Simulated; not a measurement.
**Sn_Si in SiC (P6_3mc), charge 0**

One charge state (0) of a substitutional impurity in SiC (P6_3mc), run in a cell of 108 host atoms with 1 Si taken out and 1 Sn put in.

Program: an electronic-structure code. Level of theory: plane-wave PAW DFT, r2SCAN; relaxation and single points of a defect supercell. Results are calculated unless marked as measured.

## 1. Starting point

The cell holds 108 atoms: 53 Si, 54 C and 1 Sn. Its edges and angles: a = 9.236 Å, b = 9.236 Å, c = 15.108 Å, α = 90.0°, β = 90.0°, γ = 120.0°. It derives from SiC (space group P6_3mc). Nearest the centre at fractional (0.667, 0.667, 0.500): Sn101 at 0.00 Å, C71 at 1.89 Å, C107 at 1.89 Å, C59 at 1.89 Å, C104 at 1.89 Å, Si77 at 3.08 Å, Si53 at 3.08 Å, Si5 at 3.08 Å.

Known beforehand: the electronic dielectric constant, (7.09, 7.09, 7.35), and the static one, (10.43, 10.43, 10.95), computed on the host (DFPT, PBEsol, on the r2SCAN cell), and a cell off the functional's own equilibrium shifts the ionic part.

The cell's shortest repeat is 9.2 Å.

## 2. Relaxing the atoms, r2SCAN

Each atom starts 0.05 Å or so off its site in a random direction: a symmetric start keeps its symmetry, and would miss off-centre moves and Jahn–Teller distortions. Forces are taken at one point at (¼, ¼, ¼).

File q0.relax/input.yaml:

```yaml
crystal:
  lattice:
    - [9.23599493, 0.0, 0.0]
    - [-4.61799746, 7.99860624, 0.0]
    - [0.0, 0.0, 15.1078644]
  atoms:
    - { symbol: Si, position: [0.11111111, 0.22222222, 0.8329854] }
    - { symbol: Si, position: [0.22222222, 0.11111111, 0.3329854] }
[... 2 atom lines left out ...]
    - { symbol: Si, position: [0.0, 0.0, 0.49972248] }
[... 2 atom lines left out ...]
    - { symbol: C, position: [0.0, 0.0, 0.37436694] }
[... 2 atom lines left out ...]
    - { symbol: C, position: [0.22222222, 0.11111111, 0.54152848] }
[... 2 atom lines left out ...]
    - { symbol: Si, position: [0.22222222, 0.44444444, 0.3329854] }
    - { symbol: Si, position: [0.22222222, 0.44444444, 0.66650102] }
[... 7 atom lines left out ...]
    - { symbol: C, position: [0.22222222, 0.44444444, 0.54152848] }
[... 5 atom lines left out ...]
    - { symbol: Si, position: [0.0, 0.66666667, 0.49972248] }
[... 2 atom lines left out ...]
    - { symbol: C, position: [0.0, 0.66666667, 0.37436694] }
    - { symbol: C, position: [0.11111111, 0.88888889, 0.70799668] }
[... 1 atom line left out ...]
    - { symbol: C, position: [0.22222222, 0.77777778, 0.54152848] }
[... 5 atom lines left out ...]
    - { symbol: Si, position: [0.33333333, 0.0, 0.49972248] }
[... 3 atom lines left out ...]
    - { symbol: C, position: [0.44444444, 0.22222222, 0.70799668] }
[... 1 atom line left out ...]
    - { symbol: C, position: [0.55555556, 0.11111111, 0.54152848] }
[... 2 atom lines left out ...]
    - { symbol: Si, position: [0.55555556, 0.44444444, 0.3329854] }
    - { symbol: Si, position: [0.55555556, 0.44444444, 0.66650102] }
[... 1 atom line left out ...]
    - { symbol: Si, position: [0.33333333, 0.33333333, 0.49972248] }
[... 2 atom lines left out ...]
    - { symbol: C, position: [0.33333333, 0.33333333, 0.37436694] }
    - { symbol: C, position: [0.44444444, 0.55555556, 0.70799668] }
    - { symbol: C, position: [0.55555556, 0.44444444, 0.20799668] }
    - { symbol: C, position: [0.55555556, 0.44444444, 0.54152848] }
[... 2 atom lines left out ...]
    - { symbol: Si, position: [0.55555556, 0.77777778, 0.3329854] }
    - { symbol: Si, position: [0.55555556, 0.77777778, 0.66650102] }
[... 1 atom line left out ...]
    - { symbol: Si, position: [0.33333333, 0.66666667, 0.49972248] }
[... 2 atom lines left out ...]
    - { symbol: C, position: [0.33333333, 0.66666667, 0.37436694] }
    - { symbol: C, position: [0.44444444, 0.88888889, 0.70799668] }
    - { symbol: C, position: [0.55555556, 0.77777778, 0.20799668] }
    - { symbol: C, position: [0.55555556, 0.77777778, 0.54152848] }
[... 2 atom lines left out ...]
    - { symbol: Si, position: [0.88888889, 0.11111111, 0.3329854] }
    - { symbol: Si, position: [0.88888889, 0.11111111, 0.66650102] }
[... 1 atom line left out ...]
    - { symbol: Si, position: [0.66666667, 0.0, 0.49972248] }
[... 2 atom lines left out ...]
    - { symbol: C, position: [0.66666667, 0.0, 0.37436694] }
[... 2 atom lines left out ...]
    - { symbol: C, position: [0.88888889, 0.11111111, 0.54152848] }
[... 2 atom lines left out ...]
    - { symbol: Si, position: [0.88888889, 0.44444444, 0.3329854] }
    - { symbol: Si, position: [0.88888889, 0.44444444, 0.66650102] }
[... 1 atom line left out ...]
    - { symbol: Si, position: [0.66666667, 0.33333333, 0.49972248] }
[... 2 atom lines left out ...]
    - { symbol: C, position: [0.66666667, 0.33333333, 0.37436694] }
    - { symbol: C, position: [0.77777778, 0.55555556, 0.70799668] }
[... 1 atom line left out ...]
    - { symbol: C, position: [0.88888889, 0.44444444, 0.54152848] }
[... 2 atom lines left out ...]
    - { symbol: Si, position: [0.88888889, 0.77777778, 0.3329854] }
    - { symbol: Si, position: [0.88888889, 0.77777778, 0.66650102] }
[... 1 atom line left out ...]
    - { symbol: Sn, position: [0.66666667, 0.66666667, 0.49972248] }
[... 2 atom lines left out ...]
    - { symbol: C, position: [0.66666667, 0.66666667, 0.37436694] }
    - { symbol: C, position: [0.77777778, 0.88888889, 0.70799668] }
    - { symbol: C, position: [0.88888889, 0.77777778, 0.20799668] }
    - { symbol: C, position: [0.88888889, 0.77777778, 0.54152848] }
    - { symbol: C, position: [0.77777778, 0.88888889, 0.04152848] }
  host:
    repeats: [3, 3, 1]
    atoms:
      - { symbol: Si, position: [0.33333333, 0.66666667, 0.8329854] }
      - { symbol: Si, position: [0.66666667, 0.33333333, 0.3329854] }
      # ... 10 more atoms of the perfect host
basis:
  ecutwfc: 500
  xc_grid: 2
hamiltonian:
  xc: r2scan
  pseudopotentials: { kind: paw, paw: { folder: soft_1 } }
kpoints:
  mp_grid: { grid: [1, 1, 1], shift: [0.25, 0.25, 0.25] }
scf:
  occupations: { method: fixed }
  max_iter: 80
output:
  forces: true
  charged_corrections:
    epsilon: [7.09, 7.09, 7.35]
    static_epsilon: [10.43, 10.43, 10.95]
    defect_position: [0.666667, 0.666667, 0.499722]
relax:
  f_tol: 0.02
  max_steps: 80
  random_displacement: { amplitude: 0.05, seed: 6513 }
checkpoint:
  write: "../q0.relax.run"
  compress: false
  write_wavefunctions: true
  write_every: 100000
```

Command:

```console
> dft run input.yaml --threads 4 --pin off --max-ram 15073MiB --backend cpu --events-out ev --progress --plain --runs-dir out
```

Numbers of over 12 decimals in the logs are rounded to 6 here.

Output:

```text
[... repeated set-up lines and file paths are left out, and long positions are rounded to six places ...]
Engine: dft, aarch64-unknown-linux-gnu
Pseudopotentials: kind: paw
Pseudopotential: Si, paw, valence charge 4, recommended cutoff 500 eV (meta_gga), soft_1/Si.paw
Pseudopotential: C, paw, valence charge 4, recommended cutoff 500 eV (meta_gga), soft_1/C.paw
Pseudopotential: Sn, paw, valence charge 14, recommended cutoff 500 eV (meta_gga), soft_1/Sn.paw
Functional definition: r2SCAN
  parameter k0 = 0.174
  parameter k1 = 0.065
  parameter a1 = 4.9479
  exchange = r2scan_x(k0 = k0, k1 = k1, a1 = a1)
  correlation = r2scan_c
Crystal: 108 atoms, lattice volume = 1116.095 Å³
Basis set: ecut = 500 eV, 28399 PW (Γ), exchange–correlation on 144×144×240 points (8 copies of the dense FFT grid, shifted against one another)
Bands: 329, of which v1, the nominal top of the filled ones, is band 221 counted from 1 (220 counted from 0)
Symmetry: 1 space group operations
k-points: 1
Non-local potential: Si, projectors of the file, l = 0: 2, l = 1: 2, l = 2: 1
Non-local potential: C, projectors of the file, l = 0: 2, l = 1: 2, l = 2: 1
Non-local potential: Sn, projectors of the file, l = 0: 2, l = 1: 2, l = 2: 2, l = 3: 1
PAW form: soft (Blöchl's): semilocal exchange-correlation on the pseudo side does not see the compensation charge
PAW frozen core: Si, regenerated for the run's functional (the file was generated under x = pbe(κ = 0.804, μ = 0.219515), c = pbe(β = 0.066725))
PAW frozen core: C, regenerated for the run's functional (the file was generated under x = pbe(κ = 0.804, μ = 0.219515), c = pbe(β = 0.066725))
PAW frozen core: Sn, regenerated for the run's functional (the file was generated under x = pbe(κ = 0.804, μ = 0.219515), c = pbe(β = 0.066725))
PAW one-centre angular grid: Si, 302 points (default); XC on 160 Gauss nodes
PAW one-centre angular grid: C, 302 points (default); XC on 219 of its mesh's 2255 points in the sphere
PAW one-centre angular grid: Sn, 590 points (default); XC on 160 Gauss nodes
Initial density: superposition of atomic densities (chi_scale 0.1, normalization cell, long waves kept (reshape's long-wave potential 0.09 eV rms))
Initial wavefunctions: pseudopotential atomic-orbital guess
Functional: x = r2scan, c = r2scan; τ floored in thin density (d = 2e-4 eV/Å³)
SCF iter   1: F=—  HF=-53585.929404 eV  |F-HF|=—  |Δ(HF+E_count)|=         —  Δρ=1.34e-1  dr2=2.45e2  dr2_τ=2.81e1  ethr=3.10e-3  ⟨swp⟩=5.0  Hψ=1124  notcnv=0  defer=104
preconditioner: auto → Resta (q_TF=auto, 2.338 Å⁻¹)  ε∞=3.8  [insulator: Δε(μ)=4.319 eV  Ē_g=14.018 eV  n_scr=244 (ndim 8)  ℏωp=23.4 eV  f_vac=0.000  ε∞_Penn≈3.8]
SCF iter   2: F=—  HF=-53524.475343 eV  |F-HF|=—  |Δ(HF+E_count)|=    6.15e1  Δρ=4.88e-2  dr2=2.50e1  dr2_τ=2.81e0  ethr=3.10e-3  ⟨swp⟩=3.0  Hψ=682  notcnv=0  defer=104
SCF iter   3: F=—  HF=-53526.084375 eV  |F-HF|=—  |Δ(HF+E_count)|=    1.61e0  Δρ=1.88e-2  dr2=2.58e0  dr2_τ=8.56e-2  ethr=3.10e-3  ⟨swp⟩=2.0  Hψ=433  notcnv=0  defer=105
SCF iter   4: F=—  HF=-53526.575720 eV  |F-HF|=—  |Δ(HF+E_count)|=   4.91e-1  Δρ=1.71e-3  dr2=2.31e-2  dr2_τ=2.98e-3  ethr=5.85e-4  ⟨swp⟩=3.0  Hψ=444  notcnv=0  defer=106
SCF iter   5: F=—  HF=-53526.578974 eV  |F-HF|=—  |Δ(HF+E_count)|=   3.25e-3  Δρ=4.33e-4  dr2=2.08e-3  dr2_τ=2.19e-4  ethr=5.22e-6  ⟨swp⟩=3.0  Hψ=451  notcnv=0  defer=106
SCF iter   6: F=—  HF=-53526.578924 eV  |F-HF|=—  |Δ(HF+E_count)|=   4.91e-5  Δρ=1.18e-4  dr2=1.82e-4  dr2_τ=1.95e-5  ethr=4.70e-7  ⟨swp⟩=2.0  Hψ=550  notcnv=0  defer=106
SCF iter   7: F=-53526.578929 eV  HF=-53526.578929 eV  |F-HF|=9.04e-7  |Δ(HF+E_count)|=   4.17e-6  Δρ=2.72e-5  dr2=6.56e-6  dr2_τ=4.38e-7  ethr=2.26e-9  ⟨swp⟩=3.0  Hψ=1205  notcnv=0
SCF 1 converged in 7 iterations: F = -53526.578929 eV  dr2 = 6.56e-6
  greatest PAW one-centre occupation: 0.991 electrons in one spin orbital (limit 2), on the Sn atom at site 100 (counted from 0), in its partial waves of l = 2
relax step   1: F+E_penalty+E_count = -53526.57892949 eV  Δ(F+E_penalty+E_count) = +0.000e0 eV  max|allowed force component| = 7.415e0 eV/Å  Δτ_max = 0.0000 Å  (7 SCF iters, dr2 threshold 1.00e-5 eV, accepted)
[... the SCF cycles and remarks between the steps are left out from here to the last step ...]
relax step   2: F+E_penalty+E_count = -53531.78276143 eV  Δ(F+E_penalty+E_count) = -5.204e0 eV  max|allowed force component| = 1.304e0 eV/Å  Δτ_max = 0.1933 Å  (6 SCF iters, dr2 threshold 1.00e-4 eV, accepted)
relax step   3: F+E_penalty+E_count = -53532.76255655 eV  Δ(F+E_penalty+E_count) = -9.798e-1 eV  max|allowed force component| = 2.692e-1 eV/Å  Δτ_max = 0.0455 Å  (5 SCF iters, dr2 threshold 1.00e-4 eV, accepted)
relax step   4: F+E_penalty+E_count = -53532.77489042 eV  Δ(F+E_penalty+E_count) = -1.233e-2 eV  max|allowed force component| = 1.374e-1 eV/Å  Δτ_max = 0.0124 Å  (5 SCF iters, dr2 threshold 4.53e-6 eV, accepted)
relax step   5: F+E_penalty+E_count = -53532.77796883 eV  Δ(F+E_penalty+E_count) = -3.078e-3 eV  max|allowed force component| = 7.751e-3 eV/Å  Δτ_max = 0.0072 Å  (5 SCF iters, dr2 threshold 1.18e-6 eV, accepted)
iter 1 solved again at ethr=2.11e-11 eV; its pass at ethr=3.10e-3 eV (dr2=9.32e-8 eV) is discarded
SCF iter   1: F=—  HF=-53532.777969 eV  |F-HF|=—  |Δ(HF+E_count)|=         —  Δρ=2.75e-6  dr2=9.32e-8  dr2_τ=1.35e-8  ethr=2.11e-11  ⟨swp⟩=1.0  Hψ=741  notcnv=0  defer=103
SCF iter   2: F=-53532.777969 eV  HF=-53532.777969 eV  |F-HF|=1.05e-8  |Δ(HF+E_count)|=   6.69e-9  Δρ=1.35e-6  dr2=1.70e-8  dr2_τ=9.68e-10  ethr=2.11e-11  ⟨swp⟩=4.0  Hψ=836  notcnv=0
SCF 6 converged in 2 iterations: F = -53532.777969 eV  dr2 = 1.70e-8
relax step   6: F+E_penalty+E_count = -53532.77796886 eV  Δ(F+E_penalty+E_count) = -3.439e-8 eV  max|allowed force component| = 7.702e-3 eV/Å  Δτ_max = 0.0000 Å  (2 SCF iters, accepted)
NSCF: frozen V_eff on 1 k-points
the band table was solved once a step of the walk had ended and its energy, with any forces and stress, was formed, with the checks that follow a solve (1745 applications of the Hamiltonian). They found nothing against the state; [...]
iter 1 solved again at ethr=3.85e-12 eV; its pass at ethr=3.10e-3 eV (dr2=1.70e-8 eV) is discarded
SCF iter   1: F=—  HF=-53532.777969 eV  |F-HF|=—  |Δ(HF+E_count)|=         —  Δρ=1.35e-6  dr2=1.70e-8  dr2_τ=9.66e-10  ethr=3.85e-12  ⟨swp⟩=1.0  Hψ=915  notcnv=0
SCF iter   2: F=-53532.777969 eV  HF=-53532.777969 eV  |F-HF|=4.93e-9  |Δ(HF+E_count)|=   7.77e-9  Δρ=8.46e-7  dr2=6.51e-9  dr2_τ=1.33e-10  ethr=3.85e-12  ⟨swp⟩=3.0  Hψ=678  notcnv=0
SCF 7 converged in 2 iterations: F = -53532.777969 eV  dr2 = 6.51e-9
NSCF: frozen V_eff on 1 k-points
the band table was solved once a step of the walk had ended and its energy, with any forces and stress, was formed, with the checks that follow a solve (1060 applications of the Hamiltonian). They found nothing against the state; [...]
SCF converged after 2 iterations
Free energy (F): -53532.777969 eV
Harris-Foulkes:  -53532.777969 eV  (|F-HF|=4.93e-9)
Internal energy: -53532.777969 eV  (E = F + TS)
E sigma→0 (E₀):  -53532.777969 eV
Fermi energy:    9.306678 eV
--- Per-component energies (eV) ---
  E_band       = 1319.611130
  E_kinetic    = 7352.908316
  E_local      = -6586.705099  (includes V_loc(G=0)·N_el)
  E_nonlocal   = 2507.039448
  E_hartree    = 2495.989679
  E_xc         = -5546.098679
  E_vxc        = -6403.586611  (∫ρ·V_xc dr)
  E_paw        = -37354.341111  (= ΣΔE_a)
  E_vpaw       = -841.336074  (= ΣTr[D̂ρ^β])
  E_aug_tail   = 0.000886  (compensation charges beyond the density's cutoff)
  E_vtau       = 299.311073  (kinetic-family band-sum trace: ∫τ·v_τ [+ j·A + Jᵃ·Aᵃ] dr)
  E_ewald      = -16396.917985
  E_core_change = -4.653423  (= ΣΔE_core)
  E_smearing   = -0.000000  (= −TS)
  E_closure    = 0.000000  (closes the sum)
  Σ components = -53532.777969   (vs F -53532.777969, Δ=0.00e0)
--- Forces (eV/Å), atoms counted from 1 ---
  atom   1  Si     0.00285897    -0.00120407     0.00243896
  atom   2  Si    -0.00144253     0.00024373    -0.00243682
  [... 2 atoms left out ...]
  atom   5  Si    -0.00145463     0.00383573    -0.00106132
  [... 47 atoms left out ...]
  atom  53  Si     0.00059432    -0.00222787    -0.00115018
  [... 5 atoms left out ...]
  atom  59  C      0.00082308     0.00712928     0.00108274
  [... 5 atoms left out ...]
  atom  65  Si     0.00687417     0.00129711    -0.00047805
  [... 5 atoms left out ...]
  atom  71  C      0.00232598     0.00146014    -0.00006851
  [... 5 atoms left out ...]
  atom  77  Si     0.00276233    -0.00033676     0.00026146
  [... 11 atoms left out ...]
  atom  89  Si    -0.00269884     0.00013284    -0.00393937
  [... 11 atoms left out ...]
  atom 101  Sn    -0.00037285    -0.00291304    -0.00065686
  [... 2 atoms left out ...]
  atom 104  C     -0.00004619    -0.00190491    -0.00213022
  [... 2 atoms left out ...]
  atom 107  C     -0.00329360    -0.00074455    -0.00237589
  [... 1 atom left out ...]
  max |Σ_I F_I| component: 7.21e-2 eV/Å
--- Band table (eV) ---
  k-point 0: bands = ["-11.6947", "-11.6909", "-11.6807", "-11.5128", [... 321 left out ...] "18.2660", "18.3002", "18.3371", "18.3685"]
--- Relaxed structure (6 steps of the walk, 6 accepted, 0 SCFs on fresh bases) ---
  F+E_penalty+E_count = -53532.77796886 eV   max|allowed force component| = 7.702e-3 eV/Å
  atoms:
    - { symbol: Si, position: [0.111722, 0.221935, 0.833038] }
    - { symbol: Si, position: [0.222108, 0.111537, 0.332748] }
    [... 2 atoms left out ...]
    - { symbol: Si, position: [0.003713, 0.003281, 0.500135] }
    [... 47 atoms left out ...]
    - { symbol: Si, position: [0.330431, 0.330011, 0.500131] }
    [... 5 atoms left out ...]
    - { symbol: C, position: [0.543580, 0.422281, 0.546162] }
    [... 5 atoms left out ...]
    - { symbol: Si, position: [0.330792, 0.668533, 0.500252] }
    [... 5 atoms left out ...]
    - { symbol: C, position: [0.545059, 0.788655, 0.546233] }
    [... 5 atoms left out ...]
    - { symbol: Si, position: [0.665183, 0.002891, 0.500254] }
    [... 11 atoms left out ...]
    - { symbol: Si, position: [0.664779, 0.329718, 0.500209] }
    [... 11 atoms left out ...]
    - { symbol: Sn, position: [0.667013, 0.666771, 0.499414] }
    [... 2 atoms left out ...]
    - { symbol: C, position: [0.666217, 0.667377, 0.361238] }
    [... 2 atoms left out ...]
    - { symbol: C, position: [0.911473, 0.790167, 0.546196] }
    [... 1 atom left out ...]
```

It took 3.3 min on 4 threads of Arm Neoverse V1, shared host; peak memory 3.1 GiB; 13 min of CPU time.

Step by step:

```
step  energy less that of the first step (eV)  largest force component (eV/Å)
   1                                   0.0000                          7.4150
   2                                  -5.2038                          1.3043
   3                                  -6.1836                          0.2692
   4                                  -6.1960                          0.1374
   5                                  -6.1990                          0.0078
   6                                  -6.1990                          0.0077
```

The atoms that moved most (Å, from the sites as typed, ahead of the random displacement, the mean shift of all atoms taken out):

```
atom      dx      dy      dz  length
C104  -0.009   0.005  -0.199   0.200
C107   0.150   0.098   0.069   0.192
 C59  -0.010  -0.178   0.069   0.191
 C71  -0.149   0.086   0.070   0.185
Si62  -0.022   0.012  -0.050   0.056
Si50  -0.007  -0.016  -0.051   0.054
Si98   0.010   0.014  -0.051   0.054
Si51  -0.001  -0.032   0.034   0.047
```

The largest force component ends at 0.0077 eV/Å, within the tolerance of 0.02 eV/Å. The energy fell by 6.20 eV, counted from the randomly displaced start.

Neighbours of Sn101 at the end:

```
atom  distance (Å)
 C71         2.075
C107         2.079
 C59         2.079
C104         2.088
Si89         3.103
Si29         3.103
 Si5         3.109
Si53         3.110
Si77         3.113
Si65         3.114
Si98         3.128
Si50         3.129
Si63         3.132
Si99         3.134
Si62         3.135
Si51         3.135
```

(Part 1 of 2 ends here.)

[Logs are printed without paths, hosts, clocks, repeated set-up lines and the standing remarks that a program may print on its own settings, such as how far it seeks lower states.]

[Hosts, paths, dates, database ids (printed as entryN), source tags and the programs' standing remarks are cut or masked in the printed files.]

[A defect's name tells the site on which it was built; relaxed atoms can leave that site.]

[For some hosts the program warned that the k-mesh of the response run may be too coarse for force constants and the static dielectric constant; such warnings are not shown here.]
